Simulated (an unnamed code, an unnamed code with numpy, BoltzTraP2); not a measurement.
# Strain and the band edges of RbLuS2, part 2 of 2

What does a small strain do to the gap and valleys of RbLuS2?

unnamed code; DFT PBEsol, scalar-relativistic, plane waves, PAW.

So far. Step 5 (Strained cell: uniform, -0.5 %): The pressure is -1.07 GPa.

## (9) Strained cell: along z, -0.5 %

The same strain reversed: the difference of the two runs gives the linear term.

The cell differs from the one that the last finished run ended in (a 7.990 → 7.917 Å, b 7.990 → 7.917 Å, c 7.990 → 7.917 Å, α 28.9 → 29.2°, β 28.9 → 29.2°, γ 28.9 → 29.2°).

The input, input.yaml:

```yaml
crystal:
  lattice:
    - [1.9954998884, 1.1521022311, 7.5746036901]
    - [-1.9954998884, 1.1521022311, 7.5746036901]
    - [0.0, -2.3042049622, 7.5746036148]
  atoms:
    - { symbol: Rb, position: [1.0, 0.0, 0.0] }
    - { symbol: Lu, position: [0.5, 0.5, 0.5] }
    - { symbol: S, position: [0.2292711957, 0.2292711957, 0.2292711957] }
    - { symbol: S, position: [0.7707288043, 0.7707288043, 0.7707288043] }
kpoints:
  mp_grid: { grid: [6, 6, 6] }
hamiltonian:
  xc: pbesol
scf:
  occupations: { method: gaussian, width: 0.01 }
  n_extra_bands: 8
output:
  forces: true
  stress: true
  eigenvalues: true
  eigenstates:
    kpoints: [[0.0, 0.5, 0.5], [0.5, 0.0, 0.5], [0.5, 0.5, 0.0], [0.0, 0.0, 0.0]]
  write_potential: true
  volumetric_format: npy
relax:
  adjacent_minimum: "off"
  f_tol: 0.002
  max_steps: 30
```

Run with:

```sh
dft run input.yaml --threads 2 --pin off --max-ram 5120MiB --backend cpu --events-out ev --progress --plain --runs-dir out
```

Numbers of over 12 decimals in the logs are rounded to 6 here.

Log:

```text
[...]
Crystal: 4 atoms, lattice volume = 104.485 Å³
Basis set: ecut = 420 eV, 2053 PW (Γ), FFT grids on a1−a2, a2, −a2+a3, exchange–correlation on 54×108×54 points (8 copies of the dense FFT grid, shifted against one another)
Bands: 31, of which v1, the nominal top of the filled ones, is band 23 counted from 1 (22 counted from 0)
Symmetry: 12 space group operations
[...]
--- Relaxed structure (4 steps of the walk, 3 accepted, 0 SCFs on fresh bases) ---
  F+E_penalty+E_count = -19605.66802209 eV   max|allowed force component| = 4.660e-5 eV/Å
  atoms:
    - { symbol: Rb, position: [1.0, 5.551115123125783e-17, 0.0] }
    - { symbol: Lu, position: [0.500000, 0.500000, 0.500000] }
    - { symbol: S, position: [0.229420, 0.229420, 0.229420] }
    - { symbol: S, position: [0.770580, 0.770580, 0.770580] }
[key lines of the parts left out:]
SCF converged after 4 iterations
Free energy (F): -19605.668022 eV
Fermi energy:    8.145688 eV
P = ⅓ Tr σ = -1.5053 GPa (-15.053 kbar)
```

Elapsed: 14 s, on 2 threads of Intel Xeon Platinum 8259CL at 2.50GHz (Skylake/Cascade Lake), shared host; peak memory 0.51 GiB.

From the run's Fermi level; bands 1 to 23 are filled. Levels at the listed points:

```csv
k1,k2,k3,band 21 (eV),band 22 (eV),band 23 (eV),band 24 (eV),band 25 (eV),band 26 (eV)
0,0.5,0.5,-2.662,-1.946,-1.875,1.097,3.422,4.431
0.5,0,0.5,-2.662,-1.946,-1.875,1.097,3.422,4.431
0.5,0.5,0,-2.662,-1.946,-1.875,1.097,3.422,4.431
0,0,0,-1.337,-1.097,-1.097,1.998,2.493,2.546
```

## (10) Deformation potentials

Levels of different cells share no zero. Differences between bands need none; single edges are taken against a deep semicore band.

This step: DFT PBEsol, scalar-relativistic, plane waves, PAW (unnamed code with numpy post-processing).

This step gave:

- modulus for uniform scaling (Voigt): 40.9 GPa
- conduction volume potential: 4.607 eV, from the deepest semicore band
- valence volume potential: 1.919 eV, from the deepest semicore band
- longitudinal constants: 84.9, 84.9, 79.3 GPa, along x, y and z of the run's Cartesian frame, ions relaxed
- effective acoustic potentials: 4.4, 2.43 eV, electrons and holes, as the scattering model takes them: the volume part, with a shear part where a uniaxial potential or b and d were obtained; below cubic symmetry the r.m.s. over the strain directions that were run, each counted once
- bulk modulus: 40.8 GPa
- volume deformation potential of the gap: 2.688 eV, dE_gap/dlnV
- pressure coefficient of the gap: -64.3 meV/GPa

Central differences at +-0.005; hydro per unit volume strain; mean over a degenerate set; potential at the nuclei: smooth potential under a Gaussian of 0.2 Å, mean over atoms; neither reference gives absolute potentials. Deformation, by row:

```
strain        band  point  kx (Å⁻¹)  ky (Å⁻¹)  kz (Å⁻¹)  dE/d(strain), from the electrostatic potential at the nuclei (eV)  the same from the deepest semicore band (eV)  lowest branch less the mean (eV)  highest branch less the mean (eV)
 hydro  conduction      F     0.787     0.454    -0.275                                                                  -                                         4.607                                 -                                  -
 hydro     valence      Γ         0         0         0                                                                  -                                         1.919                                 0                                  0
    xx  conduction      F     0.787     0.454    -0.275                                                                  -                                         6.053                                 -                                  -
    xx  conduction      F         0    -0.909    -0.275                                                                  -                                         5.095                                 -                                  -
    xx     valence      Γ         0         0         0                                                                  -                                          1.86                             -2.03                               2.03
    zz  conduction      F     0.787     0.454    -0.275                                                                  -                                          2.36                                 -                                  -
    zz     valence      Γ         0         0         0                                                                  -                                         2.049                                 0                                  0
```

One per cent more volume, by uniform scaling, moves the gap of 2.20 eV by +27 meV.

## (11) Outcome

```json
{"modulus for uniform scaling (Voigt)": "40.9 GPa", "conduction volume potential": "4.607 eV, from the deepest semicore band", "valence volume potential": "1.919 eV, from the deepest semicore band", "longitudinal constants": "84.9, 84.9, 79.3 GPa, along x, y and z of the run's Cartesian frame, ions relaxed", "effective acoustic potentials": "4.4, 2.43 eV, electrons and holes, as the scattering model takes them: the volume part, with a shear part where a uniaxial potential or b and d were obtained; below cubic symmetry the r.m.s. over the strain directions that were run, each counted once", "bulk modulus": "40.8 GPa", "volume deformation potential of the gap": "2.688 eV, dE_gap/dlnV", "pressure coefficient of the gap": "-64.3 meV/GPa"}
```

**Reading.** The gap changes by 2.69 eV per unit of uniform volume strain, and by -64 meV per GPa of hydrostatic pressure. Uniform shrinking of the cell narrows the gap. Differences between bands need no reference. Shifts of a single edge depend on the reference, and the one used here is not absolute. Spin–orbit coupling is left out, which can shift and split bands of the heavier elements. The cell is held at the given size, where this functional leaves a pressure of -1.7 GPa; gaps, masses and elastic constants belong to that cell.

[Launcher and loader lines and one remark on files are left out of these logs.]

[Logs are printed without paths, hosts, clocks, repeated set-up lines and the standing remarks that a program may print on its own settings, such as how far it seeks lower states.]

[Hosts, paths, dates, database ids (printed as entryN), source tags and the programs' standing remarks are cut or masked in the printed files.]
